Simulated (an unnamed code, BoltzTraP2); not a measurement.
## ZnSe (Stilleite): gap and masses at several levels of theory

Wanted: gap, extrema and masses of ZnSe (Stilleite) under several levels of theory at one cell.

Method: DFT LDA, scalar-relativistic, plane waves, PAW, in the first sound run; inputs show where later runs differ, in the unnamed code.

## 1. Set-up

The structure is cubic, space group F-43m (No. 216). Conventional cell: a = 5.668 Å, b = 5.668 Å, c = 5.668 Å, α = 90.00°, β = 90.00°, γ = 90.00°. Nearest to Zn lie 4 Se at 2.45 Å. Se has 4 Zn at 2.45 Å nearest. Farther neighbours and most contacts between anions are not listed.

## 2. Run at the given cell

The cell keeps its given size, so that the results do not carry the functional's error in volume. Symmetry or small forces leave the ions in place.

input.yaml reads:

```yaml
crystal:
  lattice:
    - [0.0, 2.8338, 2.8338]
    - [2.8338, 0.0, 2.8338]
    - [2.8338, 2.8338, 0.0]
  atoms:
    - { symbol: Zn, position: [0.0, 0.0, 0.0] }
    - { symbol: Se, position: [0.75, 0.75, 0.75] }
kpoints:
  mp_grid: { grid: [8, 8, 8] }
hamiltonian:
  xc: lda
scf:
  occupations: { method: gaussian, width: 0.02 }
output:
  forces: true
  stress: true
  eigenvalues: true
  populations: true
```

On the command line:

```sh
$ dft run input.yaml --threads 4 --pin off --max-ram 9216MiB --backend cpu --events-out ev --progress --plain --runs-dir out
```

Numbers of over 12 decimals in the logs are rounded to 6 here.

Log:

```text
Engine: dft, aarch64-unknown-linux-gnu
Pseudopotentials: kind: paw
Pseudopotential: Zn, paw, valence charge 12, recommended cutoff 420 eV (normal), Zn.paw
Pseudopotential: Se, paw, valence charge 16, recommended cutoff 420 eV (normal), Se.paw
Functional definition: SPW92
  exchange = slater_x
  correlation = pw_c
Crystal: 2 atoms, lattice volume = 45.513 Å³
Basis set: ecut = 420 eV, 893 PW (Γ)
[...]
k-point 1: bands = [... 10 lower, 0.1545, 5.0707, 6.3003, 6.3003, 8.5333, 12.0802, 12.4244, 12.4244]
  k-point 2: bands = [... 10 lower, 0.1559, 3.3368, 5.9731, 5.9731, 9.0120, 12.8032, 12.8032, 12.8548]
  k-point 28: bands = [... 10 lower, 0.4567, 1.7071, 3.6551, 3.7583, 11.8004, 11.8981, 13.2622, 14.0196]
--- Löwdin populations: 2 sites ---
  site symbol       q [e]
     0     Zn     10.7810
     1     Se     17.0164
  spilling = 0.007238 (of n_electrons = 28.000000)
[key lines of the parts left out:]
SCF converged after 6 iterations
Free energy (F): -8630.823861 eV
Fermi energy:    6.969911 eV
P = ⅓ Tr σ = -3.3952 GPa (-33.952 kbar)
```

The job ended after 0.75 s (4 threads of Arm Neoverse V2, shared host; peak memory 0.34 GiB).

This step gave:

```
free energy                         : -8630.8239 eV
pressure                            : -3.395 GPa
energy per atom                     : -4315.4119 eV
volume per atom                     : 22.76 Å³
VBM k                               : 0, 0, 0
CBM k                               : 0, 0, 0
gap on the ground-state mesh        : 1.032 eV
direct gap on the ground-state mesh : 1.032 eV
```

At this level the gap is 1.03 eV on the k-mesh of the self-consistent run, which can miss the band edges.

## 3. Curvature at the band edges

Central differences along 13 directions give the curvature at each extremum. Two step lengths are used, which the caption names.

input.yaml, the sections that differ from step 2:

```yaml
scf:
  occupations: { method: gaussian, width: 0.01 }
  n_extra_bands: 8
output:
  eigenvalues: true
  eigenstates:
    kpoints:
      - [0.0, 0.0, 0.0]
      - [0.0, 0.003608106, 0.003608106]
      - [0.003608106, 0.0, 0.003608106]
      - [0.003608106, 0.003608106, 0.0]
      - [0.002551316, 0.002551316, 0.005102633]
      - [-0.002551316, 0.002551316, 0.0]
      - [0.002551316, 0.005102633, 0.002551316]
      - [-0.002551316, 0.0, 0.002551316]
      [... 98 more points cut here ...]
checkpoint:
  read: start.run
  write: ck
  compress: false
  write_wavefunctions: false
  write_every: 100000
# crystal, kpoints, hamiltonian: as in step 2
```

Log:

```text
[...]
Crystal: 2 atoms, lattice volume = 45.513 Å³
Basis set: ecut = 420 eV, 893 PW (Γ)
Bands: 22, of which v1, the nominal top of the filled ones, is band 14 counted from 1 (13 counted from 0)
Symmetry: 24 space group operations
[...]
k-points: 29 of 512 (time reversal used)
[...]
--- Band table (eV; the first three rows and the last of 29) ---
  k-point 0: bands = [... 10 lower, 0.1559, 6.4538, 6.4538, 6.4538, 7.4855, 12.1702, 12.1702, 12.1702, ... 4 higher]
  k-point 1: bands = [... 10 lower, 0.1545, 5.0706, 6.3002, 6.3002, 8.5332, 12.0801, 12.4244, 12.4244, ... 4 higher]
  k-point 2: bands = [... 10 lower, 0.1558, 3.3367, 5.9731, 5.9731, 9.0119, 12.8032, 12.8032, 12.8548, ... 4 higher]
  k-point 28: bands = [... 10 lower, 0.4567, 1.7070, 3.6550, 3.7583, 11.8004, 11.8981, 13.2622, 14.0196, ... 4 higher]
[key lines of the parts left out:]
SCF converged after 2 iterations
Free energy (F): -8630.823861 eV
Fermi energy:    6.969717 eV
```

Elapsed: 2 s, on 4 threads; peak memory 0.33 GiB; 7.2 s of CPU time.

Numbers from this step:

- gap: 1.032 eV
- least direct gap at the extrema: 1.032 eV

Principal masses from central differences at 0.008 and 0.03 1/Å; none where several bands meet, where no mass tensor could be fitted or where the gap at the point is too small for a parabola. Band extrema:

| band | point | k1 | k2 | k3 | valleys in the zone | degeneracy | E - E_VBM (eV) | direct gap there (eV) | m1 (m_e) | m2 (m_e) | m3 (m_e) | DOS mass of one valley (m_e) | conductivity mass (m_e) | non-parabolicity (1/eV) |
| --- | --- | --- | --- | --- | --- | --- | --- | --- | --- | --- | --- | --- | --- | --- |
| conduction | Γ | 0 | 0 | 0 | 1 | 1 | 1.032 | 1.032 | 0.0785 | 0.0785 | 0.0785 | 0.0785 | 0.0785 | 0.98 |
| valence | Γ | 0 | 0 | 0 | 1 | 3 | 0 | 1.032 | - | - | - | - | - | - |

The refined gap is 1.032 eV, within a few meV of the value on the ground-state mesh. The valence top is threefold here, which spin–orbit coupling would split.

## 4. Self-consistent run, PBE

This step: DFT PBE, scalar-relativistic, plane waves, PAW (unnamed code).

input.yaml, the sections that differ from step 3:

```yaml
hamiltonian:
  xc: pbe
scf:
  occupations: { method: gaussian, width: 0.01 }
output:
  forces: true
  stress: true
  eigenvalues: true
  populations: true
# crystal, kpoints: as in step 3
# checkpoint: removed
```

Log:

```text
[...]
Crystal: 2 atoms, lattice volume = 45.513 Å³
Basis set: ecut = 420 eV, 893 PW (Γ), exchange–correlation on 54×54×54 points (8 copies of the dense FFT grid, shifted against one another)
Bands: 18, of which v1, the nominal top of the filled ones, is band 14 counted from 1 (13 counted from 0)
Symmetry: 24 space group operations
[...]
k-points: 29 of 512 (time reversal used)
[...]
k-point 1: bands = [... 10 lower, 0.6098, 5.4625, 6.6266, 6.6266, 9.0520, 12.5288, 12.8428, 12.8428]
  k-point 2: bands = [... 10 lower, 0.6112, 3.7350, 6.3020, 6.3020, 9.5268, 13.2210, 13.2210, 13.3433]
  k-point 28: bands = [... 10 lower, 0.9106, 2.0961, 4.0184, 4.1172, 12.2611, 12.3314, 13.7486, 14.4919]
--- Löwdin populations: 2 sites ---
  site symbol       q [e]
     0     Zn     10.7636
     1     Se     17.0397
  spilling = 0.007023 (of n_electrons = 28.000000)
[key lines of the parts left out:]
SCF converged after 6 iterations
Free energy (F): -8789.526263 eV
Fermi energy:    7.422582 eV
P = ⅓ Tr σ = 2.1040 GPa (21.040 kbar)
```

It took 0.75 s on 4 threads; peak memory 0.34 GiB.

Numbers from this step:

```
free energy                         : -8789.5263 eV
pressure                            : 2.104 GPa
energy per atom                     : -4394.7631 eV
gap on the ground-state mesh        : 1.288 eV
direct gap on the ground-state mesh : 1.288 eV
```

Against step 2 (now PBE and smearing width 0.01 eV), the gap on the ground-state mesh goes from 1.03 to 1.29 eV.

## 5. Effective masses, PBE

Against step 3, at the same geometry, the functional changes.

input.yaml, the sections that differ from step 4:

```yaml
scf:
  occupations: { method: gaussian, width: 0.01 }
  n_extra_bands: 8
output:
  eigenvalues: true
  eigenstates:
    kpoints:
      - [0.0, 0.0, 0.0]
      - [0.0, 0.003608106, 0.003608106]
      - [0.003608106, 0.0, 0.003608106]
      - [0.003608106, 0.003608106, 0.0]
      - [0.002551316, 0.002551316, 0.005102633]
      - [-0.002551316, 0.002551316, 0.0]
      - [0.002551316, 0.005102633, 0.002551316]
      - [-0.002551316, 0.0, 0.002551316]
      [... 98 more points cut here ...]
checkpoint:
  read: start.run
  write: ck
  compress: false
  write_wavefunctions: false
  write_every: 100000
# crystal, kpoints, hamiltonian: as in step 4
```

Total energies of two functionals don't compare.

Log:

```text
Warning: checkpoint.read: basis.xc_grid differs: saved 2, current 1 (points along each axis for each point of the dense box; where the key is left out runs that use forces, runs that use the stress, dielectric runs by a finite field, finite-displacement phonons, runs of phonons.displacement_patterns under a GGA or a meta-GGA, phonons by method: dfpt, dielectric runs by the response, runs on support functions, runs on [...]
[...]
--- Band table (eV; the first three rows and the last of 29) ---
  k-point 0: bands = [... 10 lower, 0.6112, 6.7785, 6.7785, 6.7785, 8.0665, 12.5892, 12.5892, 12.5892, ... 4 higher]
  k-point 1: bands = [... 10 lower, 0.6098, 5.4624, 6.6266, 6.6266, 9.0519, 12.5287, 12.8428, 12.8428, ... 4 higher]
  k-point 2: bands = [... 10 lower, 0.6113, 3.7350, 6.3019, 6.3019, 9.5268, 13.2210, 13.2210, 13.3433, ... 4 higher]
  k-point 28: bands = [... 10 lower, 0.9107, 2.0961, 4.0183, 4.1172, 12.2610, 12.3314, 13.7486, 14.4918, ... 4 higher]
[key lines of the parts left out:]
SCF converged after 2 iterations
Free energy (F): -8789.526291 eV
Fermi energy:    7.422533 eV
```

Wall time 2 s (4 threads); peak memory 0.33 GiB.

Numbers from this step:

```
gap                             : 1.288 eV
least direct gap at the extrema : 1.288 eV
```

Principal masses from central differences at 0.008 and 0.03 1/Å; none where several bands meet, where no mass tensor could be fitted or where the gap at the point is too small for a parabola. Band extrema:

| band | point | k1 | k2 | k3 | valleys in the zone | degeneracy | E - E_VBM (eV) | direct gap there (eV) | m1 (m_e) | m2 (m_e) | m3 (m_e) | DOS mass of one valley (m_e) | conductivity mass (m_e) | non-parabolicity (1/eV) |
| --- | --- | --- | --- | --- | --- | --- | --- | --- | --- | --- | --- | --- | --- | --- |
| conduction | Γ | 0 | 0 | 0 | 1 | 1 | 1.288 | 1.288 | 0.0961 | 0.0961 | 0.0961 | 0.0961 | 0.0961 | 0.81 |
| valence | Γ | 0 | 0 | 0 | 1 | 3 | 0 | 1.288 | - | - | - | - | - | - |

The gap goes from 1.03 eV at the first level to 1.29 eV.

## 6. Self-consistent run, PBEsol

The same cell under PBEsol, so that only the level of theory changes.

This step: DFT PBEsol, scalar-relativistic, plane waves, PAW (unnamed code).

input.yaml, the sections that differ from step 5:

```yaml
hamiltonian:
  xc: pbesol
scf:
  occupations: { method: gaussian, width: 0.01 }
output:
  forces: true
  stress: true
  eigenvalues: true
  populations: true
# crystal, kpoints: as in step 5
# checkpoint: removed
```

Log:

```text
[...]
Crystal: 2 atoms, lattice volume = 45.513 Å³
Basis set: ecut = 420 eV, 893 PW (Γ), exchange–correlation on 54×54×54 points (8 copies of the dense FFT grid, shifted against one another)
Bands: 18, of which v1, the nominal top of the filled ones, is band 14 counted from 1 (13 counted from 0)
Symmetry: 24 space group operations
[...]
k-points: 29 of 512 (time reversal used)
[...]
k-point 1: bands = [... 10 lower, 0.4612, 5.2986, 6.4935, 6.4935, 8.8290, 12.3133, 12.6475, 12.6475]
  k-point 2: bands = [... 10 lower, 0.4626, 3.5653, 6.1660, 6.1660, 9.3026, 13.0245, 13.0245, 13.1057]
  k-point 28: bands = [... 10 lower, 0.7632, 1.9315, 3.8519, 3.9468, 12.0099, 12.1666, 13.5157, 14.2336]
--- Löwdin populations: 2 sites ---
  site symbol       q [e]
     0     Zn     10.7699
     1     Se     17.0283
  spilling = 0.007207 (of n_electrons = 28.000000)
[key lines of the parts left out:]
SCF converged after 6 iterations
Free energy (F): -8706.451580 eV
Fermi energy:    7.230806 eV
P = ⅓ Tr σ = -1.1335 GPa (-11.335 kbar)
```

Elapsed: 0.77 s, on 4 threads; peak memory 0.34 GiB; 2.4 s of CPU time.

This step gave:

- free energy: -8706.4516 eV
- pressure: -1.133 GPa
- energy per atom: -4353.2258 eV
- gap on the ground-state mesh: 1.167 eV
- direct gap on the ground-state mesh: 1.167 eV

Against step 4 (now PBEsol), the gap on the ground-state mesh goes from 1.29 to 1.17 eV.

## 7. Curvature at the band edges, PBEsol

The geometry of step 5 again, with the functional changed.

input.yaml, the sections that differ from step 6:

```yaml
scf:
  occupations: { method: gaussian, width: 0.01 }
  n_extra_bands: 8
output:
  eigenvalues: true
  eigenstates:
    kpoints:
      - [0.0, 0.0, 0.0]
      - [0.0, 0.003608106, 0.003608106]
      - [0.003608106, 0.0, 0.003608106]
      - [0.003608106, 0.003608106, 0.0]
      - [0.002551316, 0.002551316, 0.005102633]
      - [-0.002551316, 0.002551316, 0.0]
      - [0.002551316, 0.005102633, 0.002551316]
      - [-0.002551316, 0.0, 0.002551316]
      [... 98 more points cut here ...]
checkpoint:
  read: start.run
  write: ck
  compress: false
  write_wavefunctions: false
  write_every: 100000
# crystal, kpoints, hamiltonian: as in step 6
```

Log:

```text
[...]
Crystal: 2 atoms, lattice volume = 45.513 Å³
Basis set: ecut = 420 eV, 893 PW (Γ)
Bands: 22, of which v1, the nominal top of the filled ones, is band 14 counted from 1 (13 counted from 0)
Symmetry: 24 space group operations
[...]
k-points: 29 of 512 (time reversal used)
[...]
--- Band table (eV; the first three rows and the last of 29) ---
  k-point 0: bands = [... 10 lower, 0.4627, 6.6470, 6.6470, 6.6470, 7.8144, 12.3924, 12.3924, 12.3924, ... 4 higher]
  k-point 1: bands = [... 10 lower, 0.4613, 5.2986, 6.4934, 6.4934, 8.8290, 12.3132, 12.6475, 12.6475, ... 4 higher]
  k-point 2: bands = [... 10 lower, 0.4627, 3.5653, 6.1660, 6.1660, 9.3026, 13.0244, 13.0244, 13.1057, ... 4 higher]
  k-point 28: bands = [... 10 lower, 0.7632, 1.9314, 3.8519, 3.9468, 12.0098, 12.1666, 13.5157, 14.2335, ... 4 higher]
[key lines of the parts left out:]
SCF converged after 2 iterations
Free energy (F): -8706.451605 eV
Fermi energy:    7.230764 eV
```

Run time: 2 s. Hardware: 4 threads; peak memory 0.33 GiB.

This step gave:

```
gap                             : 1.167 eV
least direct gap at the extrema : 1.167 eV
```

Principal masses from central differences at 0.008 and 0.03 1/Å; none where several bands meet, where no mass tensor could be fitted or where the gap at the point is too small for a parabola. Band extrema:

| band | point | k1 | k2 | k3 | valleys in the zone | degeneracy | E - E_VBM (eV) | direct gap there (eV) | m1 (m_e) | m2 (m_e) | m3 (m_e) | DOS mass of one valley (m_e) | conductivity mass (m_e) | non-parabolicity (1/eV) |
| --- | --- | --- | --- | --- | --- | --- | --- | --- | --- | --- | --- | --- | --- | --- |
| conduction | Γ | 0 | 0 | 0 | 1 | 1 | 1.167 | 1.167 | 0.0878 | 0.0878 | 0.0878 | 0.0878 | 0.0878 | 0.88 |
| valence | Γ | 0 | 0 | 0 | 1 | 3 | 0 | 1.167 | - | - | - | - | - | - |

The gap goes from 1.03 eV at the first level to 1.17 eV.

## 8. Ground state, r2SCAN

The same cell under r2SCAN, with the cutoff that its files recommend.

This step: DFT r2SCAN, scalar-relativistic, plane waves, PAW (unnamed code).

input.yaml, the sections that differ from step 7:

```yaml
hamiltonian:
  xc: r2scan
scf:
  occupations: { method: gaussian, width: 0.01 }
output:
  forces: true
  stress: true
  eigenvalues: true
  populations: true
  write_density: true
  write_potential: true
  elf: true
  volumetric_format: npy
# crystal, kpoints: as in step 7
# checkpoint: removed
```

Log:

```text
[...]
Crystal: 2 atoms, lattice volume = 45.513 Å³
Basis set: ecut = 500 eV, 1139 PW (Γ), exchange–correlation on 120×120×120 points (64 copies of the dense FFT grid, shifted against one another)
Bands: 18, of which v1, the nominal top of the filled ones, is band 14 counted from 1 (13 counted from 0)
Symmetry: 24 space group operations
[...]
k-point 1: bands = [... 10 lower, 0.1743, 5.2141, 6.3126, 6.3126, 9.2502, 12.7156, 13.0474, 13.0474]
  k-point 2: bands = [... 10 lower, 0.1759, 3.4323, 5.9827, 5.9827, 9.7370, 13.4260, 13.4260, 13.5518]
  k-point 28: bands = [... 10 lower, 0.4795, 1.7541, 3.6456, 3.7610, 12.2993, 12.5399, 14.0579, 14.6820]
--- Löwdin populations: 2 sites ---
  site symbol       q [e]
     0     Zn     10.7292
     1     Se     17.0852
  spilling = 0.006628 (of n_electrons = 28.000000)
[key lines of the parts left out:]
SCF converged after 7 iterations
Free energy (F): -8805.498602 eV
Fermi energy:    7.397441 eV
P = ⅓ Tr σ = -0.0753 GPa (-0.753 kbar)
```

It took 1.9 s on 4 threads; peak memory 0.47 GiB.

Numbers from this step:

- free energy: -8805.4986 eV
- pressure: -0.07528 GPa
- energy per atom: -4402.7493 eV
- gap on the ground-state mesh: 1.863 eV
- direct gap on the ground-state mesh: 1.863 eV

For the gap on the ground-state mesh, step 4 gave 1.29 eV; this run, with r2SCAN and cutoff 500 eV, gives 1.86 eV.

## 9. Curvature at the band edges, r2SCAN

The geometry of step 7 again, with the functional and the cutoff changed.

input.yaml, the sections that differ from step 8:

```yaml
scf:
  occupations: { method: gaussian, width: 0.01 }
  n_extra_bands: 8
output:
  eigenvalues: true
  eigenstates:
    kpoints:
      - [0.0, 0.0, 0.0]
      - [0.0, 0.003608106, 0.003608106]
      - [0.003608106, 0.0, 0.003608106]
      - [0.003608106, 0.003608106, 0.0]
      - [0.002551316, 0.002551316, 0.005102633]
      - [-0.002551316, 0.002551316, 0.0]
      - [0.002551316, 0.005102633, 0.002551316]
      - [-0.002551316, 0.0, 0.002551316]
      [... 98 more points cut here ...]
checkpoint:
  read: start.run
  write: ck
  compress: false
  write_wavefunctions: false
  write_every: 100000
# crystal, kpoints, hamiltonian: as in step 8
```

The cutoff isn't typed and follows the default for these files.

Log:

```text
[...]
Crystal: 2 atoms, lattice volume = 45.513 Å³
Basis set: ecut = 500 eV, 1139 PW (Γ), exchange–correlation on 120×120×120 points (64 copies of the dense FFT grid, shifted against one another)
Bands: 22, of which v1, the nominal top of the filled ones, is band 14 counted from 1 (13 counted from 0)
Symmetry: 24 space group operations
[...]
k-points: 29 of 512 (time reversal used)
[...]
--- Band table (eV; the first three rows and the last of 29) ---
  k-point 0: bands = [... 10 lower, 0.1756, 6.4659, 6.4659, 6.4659, 8.3290, 12.7867, 12.7867, 12.7867, ... 4 higher]
  k-point 1: bands = [... 10 lower, 0.1743, 5.2141, 6.3127, 6.3127, 9.2503, 12.7156, 13.0475, 13.0475, ... 4 higher]
  k-point 2: bands = [... 10 lower, 0.1759, 3.4323, 5.9828, 5.9828, 9.7371, 13.4260, 13.4260, 13.5518, ... 4 higher]
  k-point 28: bands = [... 10 lower, 0.4795, 1.7542, 3.6457, 3.7611, 12.2994, 12.5399, 14.0579, 14.6820, ... 4 higher]
[key lines of the parts left out:]
SCF converged after 2 iterations
Free energy (F): -8805.498602 eV
Fermi energy:    7.397521 eV
```

It took 3.3 s on 4 threads; peak memory 0.44 GiB.

This step gave:

* gap: 1.863 eV
* least direct gap at the extrema: 1.863 eV

Principal masses from central differences at 0.008 and 0.03 1/Å; none where several bands meet, where no mass tensor could be fitted or where the gap at the point is too small for a parabola. Band extrema:

| band | point | k1 | k2 | k3 | valleys in the zone | degeneracy | E - E_VBM (eV) | direct gap there (eV) | m1 (m_e) | m2 (m_e) | m3 (m_e) | DOS mass of one valley (m_e) | conductivity mass (m_e) | non-parabolicity (1/eV) |
| --- | --- | --- | --- | --- | --- | --- | --- | --- | --- | --- | --- | --- | --- | --- |
| conduction | Γ | 0 | 0 | 0 | 1 | 1 | 1.863 | 1.863 | 0.124 | 0.124 | 0.124 | 0.124 | 0.124 | - |
| valence | Γ | 0 | 0 | 0 | 1 | 3 | 0 | 1.863 | - | - | - | - | - | - |

The gap goes from 1.03 eV at the first level to 1.86 eV.

(Part 1 of 2 ends here.)

[Launcher and loader lines and one remark on files are left out of these logs.]

[Logs are printed without paths, hosts, clocks, repeated set-up lines and the standing remarks that a program may print on its own settings, such as how far it seeks lower states.]

[Hosts, paths, dates, database ids (printed as entryN), source tags and the programs' standing remarks are cut or masked in the printed files.]
